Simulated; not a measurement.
# Ru_Si in SiO2 (P3_121), charge 0

One charge state (0) of a substitutional impurity in SiO2 (P3_121), run in a cell of 72 host atoms with 1 Si taken out and 1 Ru put in.

Method: plane-wave PAW DFT, r2SCAN; relaxation and single points of a defect supercell.

## (1) Set-up

The cell holds 72 atoms: 23 Si, 48 O and 1 Ru. Its edges and angles: a = 9.842 Å, b = 9.842 Å, c = 10.833 Å, α = 90.0°, β = 90.0°, γ = 120.0°. It derives from SiO2 (space group P3_121). Nearest the centre at fractional (0.266, 0.266, 0.500): Ru10 at 0.00 Å, O9 at 1.61 Å, O14 at 1.61 Å, O16 at 1.62 Å, O4 at 1.62 Å, Si30 at 3.06 Å, Si38 at 3.06 Å, Si12 at 3.06 Å.

The host's dielectric constants go in as inputs: (2.49, 2.49, 2.52) for the electrons alone, (4.64, 4.64, 4.86) with the ions, computed on the host (DFPT, PBEsol, on the r2SCAN cell), and a cell off the functional's own equilibrium shifts the ionic part.

The cell's shortest repeat is 9.8 Å.

The run is spin-polarised, with the moment locked to 2 μB.

## (2) Geometry, r2SCAN

Random displacements of about 0.05 Å break the site symmetry at the start, so that the relaxation can reach a distorted minimum if there is one. Forces are taken at one point at (¼, ¼, ¼). The moment is locked at 2 μB to get this spin state; other moments, where tried, are runs of their own.

q0_M2.relax/input.yaml reads:

```yaml
crystal:
  lattice:
    - [9.84220413, 0.0, 0.0]
    - [-4.92110207, 8.52359881, 0.0]
    - [0.0, 0.0, 10.83306953]
  atoms:
    - { symbol: Si, position: [0.26551436, 0.26551436, 0.0] }
    - { symbol: Si, position: [0.0, 0.23448564, 0.33333333] }
    - { symbol: Si, position: [0.23448564, 0.0, 0.16666667] }
    - { symbol: O, position: [0.13451903, 0.2066065, 0.39229212] }
    - { symbol: O, position: [0.2933935, 0.42791253, 0.05895878] }
    - { symbol: O, position: [0.07208747, 0.36548097, 0.22562545] }
    - { symbol: O, position: [0.2066065, 0.13451903, 0.10770788] }
    - { symbol: O, position: [0.36548097, 0.07208747, 0.27437455] }
    - { symbol: O, position: [0.42791253, 0.2933935, 0.44104122] }
    - { symbol: Ru, position: [0.26551436, 0.26551436, 0.5], spin: 2.0 }
    - { symbol: Si, position: [0.0, 0.23448564, 0.83333333] }
    - { symbol: Si, position: [0.23448564, 0.0, 0.66666667] }
    - { symbol: O, position: [0.13451903, 0.2066065, 0.89229212] }
    - { symbol: O, position: [0.2933935, 0.42791253, 0.55895878] }
    - { symbol: O, position: [0.07208747, 0.36548097, 0.72562545] }
    - { symbol: O, position: [0.2066065, 0.13451903, 0.60770788] }
    - { symbol: O, position: [0.36548097, 0.07208747, 0.77437455] }
    - { symbol: O, position: [0.42791253, 0.2933935, 0.94104122] }
    - { symbol: Si, position: [0.26551436, 0.76551436, 0.0] }
    - { symbol: Si, position: [0.0, 0.73448564, 0.33333333] }
    - { symbol: Si, position: [0.23448564, 0.5, 0.16666667] }
    - { symbol: O, position: [0.13451903, 0.7066065, 0.39229212] }
    - { symbol: O, position: [0.2933935, 0.92791253, 0.05895878] }
    - { symbol: O, position: [0.07208747, 0.86548097, 0.22562545] }
    - { symbol: O, position: [0.2066065, 0.63451903, 0.10770788] }
    - { symbol: O, position: [0.36548097, 0.57208747, 0.27437455] }
    - { symbol: O, position: [0.42791253, 0.7933935, 0.44104122] }
    - { symbol: Si, position: [0.26551436, 0.76551436, 0.5] }
    - { symbol: Si, position: [0.0, 0.73448564, 0.83333333] }
    - { symbol: Si, position: [0.23448564, 0.5, 0.66666667] }
    - { symbol: O, position: [0.13451903, 0.7066065, 0.89229212] }
    - { symbol: O, position: [0.2933935, 0.92791253, 0.55895878] }
    - { symbol: O, position: [0.07208747, 0.86548097, 0.72562545] }
    - { symbol: O, position: [0.2066065, 0.63451903, 0.60770788] }
    - { symbol: O, position: [0.36548097, 0.57208747, 0.77437455] }
    - { symbol: O, position: [0.42791253, 0.7933935, 0.94104122] }
    - { symbol: Si, position: [0.76551436, 0.26551436, 0.0] }
    - { symbol: Si, position: [0.5, 0.23448564, 0.33333333] }
    - { symbol: Si, position: [0.73448564, 0.0, 0.16666667] }
    - { symbol: O, position: [0.63451903, 0.2066065, 0.39229212] }
    - { symbol: O, position: [0.7933935, 0.42791253, 0.05895878] }
    - { symbol: O, position: [0.57208747, 0.36548097, 0.22562545] }
    - { symbol: O, position: [0.7066065, 0.13451903, 0.10770788] }
    - { symbol: O, position: [0.86548097, 0.07208747, 0.27437455] }
    - { symbol: O, position: [0.92791253, 0.2933935, 0.44104122] }
    - { symbol: Si, position: [0.76551436, 0.26551436, 0.5] }
    - { symbol: Si, position: [0.5, 0.23448564, 0.83333333] }
    - { symbol: Si, position: [0.73448564, 0.0, 0.66666667] }
    - { symbol: O, position: [0.63451903, 0.2066065, 0.89229212] }
    - { symbol: O, position: [0.7933935, 0.42791253, 0.55895878] }
    - { symbol: O, position: [0.57208747, 0.36548097, 0.72562545] }
    - { symbol: O, position: [0.7066065, 0.13451903, 0.60770788] }
    - { symbol: O, position: [0.86548097, 0.07208747, 0.77437455] }
    - { symbol: O, position: [0.92791253, 0.2933935, 0.94104122] }
    - { symbol: Si, position: [0.76551436, 0.76551436, 0.0] }
    - { symbol: Si, position: [0.5, 0.73448564, 0.33333333] }
    - { symbol: Si, position: [0.73448564, 0.5, 0.16666667] }
    - { symbol: O, position: [0.63451903, 0.7066065, 0.39229212] }
    - { symbol: O, position: [0.7933935, 0.92791253, 0.05895878] }
    - { symbol: O, position: [0.57208747, 0.86548097, 0.22562545] }
    - { symbol: O, position: [0.7066065, 0.63451903, 0.10770788] }
    - { symbol: O, position: [0.86548097, 0.57208747, 0.27437455] }
    - { symbol: O, position: [0.92791253, 0.7933935, 0.44104122] }
    - { symbol: Si, position: [0.76551436, 0.76551436, 0.5] }
    - { symbol: Si, position: [0.5, 0.73448564, 0.83333333] }
    - { symbol: Si, position: [0.73448564, 0.5, 0.66666667] }
    - { symbol: O, position: [0.63451903, 0.7066065, 0.89229212] }
    - { symbol: O, position: [0.7933935, 0.92791253, 0.55895878] }
    - { symbol: O, position: [0.57208747, 0.86548097, 0.72562545] }
    - { symbol: O, position: [0.7066065, 0.63451903, 0.60770788] }
    - { symbol: O, position: [0.86548097, 0.57208747, 0.77437455] }
    - { symbol: O, position: [0.92791253, 0.7933935, 0.94104122] }
  host:
    repeats: [2, 2, 2]
    atoms:
      - { symbol: Si, position: [0.53102872, 0.53102872, 0.0] }
      - { symbol: Si, position: [0.0, 0.46897128, 0.66666667] }
      # ... 7 more atoms of the perfect host
basis:
  ecutwfc: 500
  xc_grid: 2
hamiltonian:
  xc: r2scan
  pseudopotentials: { kind: paw, paw: { folder: soft_1 } }
kpoints:
  mp_grid: { grid: [1, 1, 1], shift: [0.25, 0.25, 0.25] }
magnetization:
  spin_polarized: true
  initial_magnetization: 2
  spin_locking: { lock_magnetization: hard }
scf:
  occupations: { method: fixed }
  max_iter: 80
output:
  forces: true
  charged_corrections:
    epsilon: [2.49, 2.49, 2.52]
    static_epsilon: [4.64, 4.64, 4.86]
    defect_position: [0.265514, 0.265514, 0.5]
relax:
  f_tol: 0.02
  max_steps: 80
  random_displacement: { amplitude: 0.05, seed: 6158 }
checkpoint:
  write: "../q0_M2.relax.run"
  compress: false
  write_wavefunctions: true
  write_every: 100000
```

The run is started by

```console
> dft run input.yaml --threads 4 --pin off --max-ram 15073MiB --backend cpu --events-out ev --progress --plain --runs-dir out
```

Numbers of over 12 decimals in the logs are rounded to 6 here.

Output:

```text
[... repeated set-up lines and file paths are left out, and long positions are rounded to six places ...]
Warning: This run holds its total moment fixed (magnetization.spin_locking.lock_magnetization: hard) and mixes its density by anderson or broyden (scf.mixing.algorithm, typed or taken by auto). [...]
Engine: dft, aarch64-unknown-linux-gnu
Pseudopotentials: kind: paw
Pseudopotential: Si, paw, valence charge 4, recommended cutoff 500 eV (meta_gga), soft_1/Si.paw
Pseudopotential: O, paw, valence charge 6, recommended cutoff 500 eV (meta_gga), soft_1/O.paw
Pseudopotential: Ru, paw, valence charge 16, recommended cutoff 500 eV (meta_gga), soft_1/Ru.paw
Functional definition: r2SCAN
  parameter k0 = 0.174
  parameter k1 = 0.065
  parameter a1 = 4.9479
  exchange = r2scan_x(k0 = k0, k1 = k1, a1 = a1)
  correlation = r2scan_c
Crystal: 72 atoms, lattice volume = 908.797 Å³
Basis set: ecut = 500 eV, 23025 PW (Γ), exchange–correlation on 144×144×160 points (8 copies of the dense FFT grid, shifted against one another)
Bands: 271, of which v1, the nominal top of the filled ones, is band 198 counted from 1 (197 counted from 0)
Symmetry: 1 space group operations
k-points: 1
Non-local potential: Si, projectors of the file, l = 0: 2, l = 1: 2, l = 2: 1
Non-local potential: O, projectors of the file, l = 0: 2, l = 1: 2, l = 2: 1
Non-local potential: Ru, projectors of the file, l = 0: 3, l = 1: 2, l = 2: 2, l = 3: 1
PAW form: soft (Blöchl's): semilocal exchange-correlation on the pseudo side does not see the compensation charge
PAW frozen core: Si, regenerated for the run's functional (the file was generated under x = pbe(κ = 0.804, μ = 0.219515), c = pbe(β = 0.066725))
PAW frozen core: O, regenerated for the run's functional (the file was generated under x = pbe(κ = 0.804, μ = 0.219515), c = pbe(β = 0.066725))
PAW frozen core: Ru, regenerated for the run's functional (the file was generated under x = pbe(κ = 0.804, μ = 0.219515), c = pbe(β = 0.066725))
PAW one-centre angular grid: Si, 302 points (default); XC on 160 Gauss nodes
PAW one-centre angular grid: O, 302 points (default); XC on 160 Gauss nodes
PAW one-centre angular grid: Ru, 590 points (default); XC on 160 Gauss nodes
Initial density: superposition of atomic densities (chi_scale 0.1, normalization cell, long waves kept (reshape's long-wave potential 0.27 eV rms))
Starting moments: Σ|m| = 2 μB on 1 of 72 sites
Initial wavefunctions: pseudopotential atomic-orbital guess
Functional: x = r2scan, c = r2scan; τ floored in thin density (d = 2e-4 eV/Å³)
SCF iter   1: F=—  HF=-47983.425785 eV  |F-HF|=—  |Δ(HF+E_count)|=         —  Δρ=6.63e-2 (↑6.63e-2 ↓6.58e-2)  dr2=1.41e2  dr2_τ=4.27e0  dr2_m=6.52e-1  M=2.000 μB ∫|m|=2.035 μB  β_m=1.20  ethr=3.10e-3  ⟨swp⟩=5.0  Hψ=1760  notcnv=0  defer=140
preconditioner: auto → Resta (q_TF=auto, 2.376 Å⁻¹)  ε∞=3.0  [insulator: Δε(μ)=0.093 eV  Ē_g=14.981 eV  n_scr=212 (ndim 8)  ℏωp=21.0 eV  f_vac=0.005  ε∞_Penn≈3.0]
spin=Collinear: Resta preconditioning applied to the charge; magnetization (m = ρ↑ − ρ↓) channel mixes plain (no charge-response kernel on spin).
SCF iter   2: F=—  HF=-47956.613919 eV  |F-HF|=—  |Δ(HF+E_count)|=    2.68e1  Δρ=3.30e-2 (↑3.30e-2 ↓3.29e-2)  dr2=3.73e1  dr2_τ=4.28e-1  dr2_m=1.58e-2  M=2.000 μB ∫|m|=2.067 μB  β_m=1.20  ethr=3.10e-3  ⟨swp⟩=3.0  Hψ=969  notcnv=0  defer=140  κ⁻¹=1.0e0(r=1)
SCF iter   3: F=—  HF=-47953.886620 eV  |F-HF|=—  |Δ(HF+E_count)|=    2.73e0  Δρ=1.65e-2 (↑1.64e-2 ↓1.65e-2)  dr2=5.07e0  dr2_τ=9.00e-2  dr2_m=6.48e-3  M=2.000 μB ∫|m|=2.119 μB  β_m=1.20  ethr=3.10e-3  ⟨swp⟩=3.0  Hψ=1004  notcnv=0  defer=141  κ⁻¹=5.6e-2(r=2)
SCF iter   4: F=—  HF=-47954.488379 eV  |F-HF|=—  |Δ(HF+E_count)|=   6.02e-1  Δρ=1.04e-2 (↑1.04e-2 ↓1.03e-2)  dr2=1.68e0  dr2_τ=3.87e-2  dr2_m=1.19e-3  M=2.000 μB ∫|m|=2.115 μB  β_m=1.20  ethr=1.28e-3  ⟨swp⟩=2.5  Hψ=567  notcnv=0  defer=142  κ⁻¹=7.3e-3(r=3)
SCF iter   5: F=—  HF=-47954.785974 eV  |F-HF|=—  |Δ(HF+E_count)|=   2.98e-1  Δρ=1.65e-3 (↑1.65e-3 ↓1.47e-3)  dr2=5.91e-2  dr2_τ=1.56e-3  dr2_m=2.34e-3  M=2.000 μB ∫|m|=2.092 μB  β_m=1.20  ethr=4.23e-4  ⟨swp⟩=3.0  Hψ=807  notcnv=0  defer=142  κ⁻¹=3.9e-4(r=4)
SCF iter   6: F=—  HF=-47954.814172 eV  |F-HF|=—  |Δ(HF+E_count)|=   2.82e-2  Δρ=1.05e-3 (↑1.05e-3 ↓1.03e-3)  dr2=1.97e-2  dr2_τ=6.08e-4  dr2_m=1.12e-3  M=2.000 μB ∫|m|=2.072 μB  β_m=1.20  ethr=1.49e-5  ⟨swp⟩=3.0  Hψ=962  notcnv=0  defer=142  κ⁻¹=1.9e-4(r=5)
SCF iter   7: F=—  HF=-47954.823844 eV  |F-HF|=—  |Δ(HF+E_count)|=   9.67e-3  Δρ=1.05e-3 (↑7.38e-4 ↓1.05e-3)  dr2=1.25e-2  dr2_τ=2.97e-4  dr2_m=8.19e-4  M=2.000 μB ∫|m|=2.071 μB  β_m=1.20  ethr=4.96e-6  ⟨swp⟩=3.0  Hψ=811  notcnv=0  defer=142  κ⁻¹=3.2e-5(r=6)
SCF iter   8: F=—  HF=-47954.826938 eV  |F-HF|=—  |Δ(HF+E_count)|=   3.09e-3  Δρ=9.23e-4 (↑6.11e-4 ↓9.23e-4)  dr2=9.26e-3  dr2_τ=1.50e-4  dr2_m=3.16e-4  M=2.000 μB ∫|m|=2.071 μB  β_m=1.20  ethr=3.16e-6  ⟨swp⟩=2.0  Hψ=807  notcnv=0  defer=142  κ⁻¹=6.1e-6(r=7)
SCF iter   9: F=—  HF=-47954.828612 eV  |F-HF|=—  |Δ(HF+E_count)|=   1.67e-3  Δρ=3.93e-4 (↑3.93e-4 ↓2.16e-4)  dr2=1.29e-3  dr2_τ=4.91e-5  dr2_m=2.06e-4  M=2.000 μB ∫|m|=2.071 μB  β_m=1.20  ethr=2.34e-6  ⟨swp⟩=3.0  Hψ=813  notcnv=0  defer=142  κ⁻¹=2.6e-6(r=8)
[...]
relax step   7: F+E_penalty+E_count = -47964.81258609 eV  Δ(F+E_penalty+E_count) = -8.716e-3 eV  max|allowed force component| = 1.001e-1 eV/Å  Δτ_max = 0.0545 Å  (8 SCF iters, dr2 threshold 5.45e-5 eV, accepted)
relax step   8: F+E_penalty+E_count = -47964.81720972 eV  Δ(F+E_penalty+E_count) = -4.624e-3 eV  max|allowed force component| = 9.699e-2 eV/Å  Δτ_max = 0.0446 Å  (19 SCF iters, dr2 threshold 6.78e-7 eV, accepted)
relax step   9: F+E_penalty+E_count = -47964.81821474 eV  Δ(F+E_penalty+E_count) = -1.005e-3 eV  max|allowed force component| = 2.045e-2 eV/Å  Δτ_max = 0.0134 Å  (16 SCF iters, dr2 threshold 6.36e-7 eV, accepted)
relax step  10: F+E_penalty+E_count = -47964.81844744 eV  Δ(F+E_penalty+E_count) = -2.327e-4 eV  max|allowed force component| = 2.289e-2 eV/Å  Δτ_max = 0.0145 Å  (18 SCF iters, accepted)
[...]
relax step  11: F+E_penalty+E_count = -47964.81854096 eV  Δ(F+E_penalty+E_count) = -9.352e-5 eV  max|allowed force component| = 4.503e-3 eV/Å  Δτ_max = 0.0061 Å  (14 SCF iters, accepted)
NSCF: frozen V_eff on 1 k-points
the band table was solved once a step of the walk had ended and its energy, with any forces and stress, was formed, with the checks that follow a solve (2909 applications of the Hamiltonian). They found nothing against the state; [...]
iter 1 solved again at ethr=1.00e-12 eV; its pass at ethr=3.10e-3 eV (dr2=4.47e-10 eV) is discarded
SCF iter   1: F=—  HF=-47964.818541 eV  |F-HF|=—  |Δ(HF+E_count)|=         —  Δρ=7.80e-7 (↑6.65e-7 ↓7.80e-7)  dr2=4.29e-10  dr2_τ=2.18e-10  dr2_m=4.11e-9  M=2.000 μB ∫|m|=2.171 μB  β_m=1.20  ethr=1.00e-12  ⟨swp⟩=2.0  Hψ=1894  notcnv=0
SCF iter   2: F=-47964.818541 eV  HF=-47964.818541 eV  |F-HF|=2.54e-8  |Δ(HF+E_count)|=   1.41e-8  Δρ=7.66e-7 (↑6.54e-7 ↓7.66e-7)  dr2=3.95e-10  dr2_τ=2.11e-10  dr2_m=3.99e-9  M=2.000 μB ∫|m|=2.171 μB  ethr=1.00e-12  ⟨swp⟩=3.0  Hψ=1342  notcnv=0
SCF 12 converged in 2 iterations: F = -47964.818541 eV  dr2 = 3.95e-10
NSCF: frozen V_eff on 1 k-points
the band table was solved once a step of the walk had ended and its energy, with any forces and stress, was formed, with the checks that follow a solve (1885 applications of the Hamiltonian). They found nothing against the state; [...]
SCF converged after 2 iterations
Stability not checked: this state was not tested for a lower state beside it, because the mixer in use, unlike msr1, does not test its closes by its own steps (another_mixer; see scf.mixing.algorithm and scf.lower_state_search)
Magnetization: 2.0000 μB (199.0000 up, 197.0000 down)
Absolute magnetization: 2.1772 μB (∫|ρ↑−ρ↓|, with the PAW one-centre terms)
Spin contamination: 0.0139 ħ² per cell (⟨S²⟩ above its minimum at these occupations)
Per-site moments (μB) at R_I (Å): [(6.121953571408236e-6, 0.666980), (0.0029912, 0.667693), (5.5961347452923836e-5, 0.664900), [... 69 left out ...]
Free energy (F): -47964.818541 eV
Harris-Foulkes:  -47964.818541 eV  (|F-HF|=2.54e-8)
Internal energy: -47964.818541 eV  (E = F + TS)
E sigma→0 (E₀):  -47964.818541 eV
Fermi energy:    4.642823 (↑ 4.219454, ↓ 4.642823) eV
--- Per-component energies (eV) ---
  E_band       = -2217.492509
  E_kinetic    = 9804.563021
  E_local      = -26119.624305  (includes V_loc(G=0)·N_el)
  E_nonlocal   = 3384.958334
  E_hartree    = 9635.718701
  E_xc         = -4827.575528
  E_vxc        = -6402.882396  (∫ρ·V_xc dr)
  E_paw        = -23403.182466  (= ΣΔE_a)
  E_vpaw       = -2558.840272  (= ΣTr[D̂ρ^β])
  E_aug_tail   = 0.014082  (compensation charges beyond the density's cutoff)
  E_vtau       = 402.881630  (kinetic-family band-sum trace: ∫τ·v_τ [+ j·A + Jᵃ·Aᵃ] dr)
  E_ewald      = -16436.088292
  E_core_change = -3.602088  (= ΣΔE_core)
  E_smearing   = -0.000000  (= −TS)
  E_closure    = 0.000000  (closes the sum)
  Σ components = -47964.818541   (vs F -47964.818541, Δ=0.00e0)
--- Forces (eV/Å), atoms counted from 1 ---
  atom   1  Si     0.00045999    -0.00045552     0.00039854
  atom   2  Si     0.00347041     0.00191103     0.00165508
  [... 1 atom left out ...]
  atom   4  O     -0.00449893    -0.00400265     0.00112802
  [... 4 atoms left out ...]
  atom   9  O     -0.00016952     0.00157730    -0.00123152
  atom  10  Ru     0.00015725    -0.00021584    -0.00178030
  [... 1 atom left out ...]
  atom  12  Si     0.00042249     0.00209971    -0.00086883
  [... 1 atom left out ...]
  atom  14  O     -0.00123002    -0.00157941     0.00153722
  [... 1 atom left out ...]
  atom  16  O     -0.00189061    -0.00270444    -0.00046510
  [... 13 atoms left out ...]
  atom  30  Si    -0.00140159     0.00192134     0.00021289
  [... 1 atom left out ...]
  atom  32  O     -0.00122044     0.00012237     0.00192352
  [... 5 atoms left out ...]
  atom  38  Si     0.00385927    -0.00055146    -0.00206452
  [... 34 atoms left out ...]
  max |Σ_I F_I| component: 3.16e-4 eV/Å
--- Band table (eV) ---
  k-point 0 ↑: bands = ["-72.2648", "-42.0832", "-41.4888", "-41.0225", [... 263 left out ...] "15.0469", "15.1323", "15.1787", "15.2178"]
  k-point 0 ↓: bands = ["-70.7889", "-40.2267", "-39.9678", "-39.7110", [... 263 left out ...] "15.0563", "15.1501", "15.1969", "15.2291"]
--- Relaxed structure (11 steps of the walk, 11 accepted, 0 SCFs on fresh bases) ---
  F+E_penalty+E_count = -47964.81854096 eV   max|allowed force component| = 4.503e-3 eV/Å
  atoms:
    - { symbol: Si, position: [0.270645, 0.271118, 0.000395] }
    - { symbol: Si, position: [0.009300, 0.232407, 0.329681] }
    [... 1 atom left out ...]
    - { symbol: O, position: [0.157766, 0.213295, 0.370195] }
    [... 4 atoms left out ...]
    - { symbol: O, position: [0.455918, 0.254078, 0.454316] }
    - { symbol: Ru, position: [0.304016, 0.304351, 0.500513] }
    [... 1 atom left out ...]
    - { symbol: Si, position: [0.231788, 0.009509, 0.671094] }
    [... 1 atom left out ...]
    - { symbol: O, position: [0.254260, 0.456648, 0.546563] }
    [... 1 atom left out ...]
    - { symbol: O, position: [0.212389, 0.157780, 0.630536] }
    [... 13 atoms left out ...]
    - { symbol: Si, position: [0.215754, 0.517713, 0.672843] }
    [... 1 atom left out ...]
    - { symbol: O, position: [0.282070, 0.942953, 0.553401] }
    [... 5 atoms left out ...]
    - { symbol: Si, position: [0.517236, 0.216075, 0.327958] }
    [... 34 atoms left out ...]
```

Run time: 14 min. Hardware: 4 threads of Arm Neoverse V1, shared host; peak memory 3.7 GiB; 54 min of CPU time.

Relaxation path:

```
step  energy less that of the first step (eV)  largest force component (eV/Å)
   1                                   0.0000                         15.5193
   2                                  -7.4641                          4.2240
   3                                  -9.2331                          1.6417
   4                                  -9.7522                          0.4553
   5                                  -9.9373                          0.2762
   6                                  -9.9727                          0.3850
   7                                  -9.9814                          0.1001
   8                                  -9.9860                          0.0970
   9                                  -9.9870                          0.0204
  10                                  -9.9873                          0.0229
  11                                  -9.9874                          0.0045
```

The atoms that moved most (Å, from the sites as typed, ahead of the random displacement, the mean shift of all atoms taken out):

```
atom      dx      dy      dz  length
  O9   0.475  -0.333   0.140   0.596
 O14  -0.521   0.247  -0.138   0.593
 O40   0.332  -0.085  -0.200   0.397
 O34  -0.240   0.245   0.199   0.396
Ru10   0.193   0.333   0.001   0.385
  O4   0.201   0.059  -0.244   0.322
 O16  -0.052   0.201   0.243   0.319
Si38   0.266  -0.155  -0.062   0.314
```

The largest force component ends at 0.0045 eV/Å, within the tolerance of 0.02 eV/Å. The energy fell by 9.99 eV, counted from the randomly displaced start.

Neighbours of Ru10 at the end:

```
atom  distance (Å)
 O14         1.863
  O9         1.863
 O16         1.891
  O4         1.892
Si12         3.206
 Si2         3.207
Si30         3.236
Si38         3.237
```

[end of part 1 of 2]

[Logs are printed without paths, hosts, clocks, repeated set-up lines and the standing remarks that a program may print on its own settings, such as how far it seeks lower states.]

[Hosts, paths, dates, database ids (printed as entryN), source tags and the programs' standing remarks are cut or masked in the printed files.]

[A defect's name tells the site on which it was built; relaxed atoms can leave that site.]

[For some hosts the program warned that the k-mesh of the response run may be too coarse for force constants and the static dielectric constant; such warnings are not shown here.]
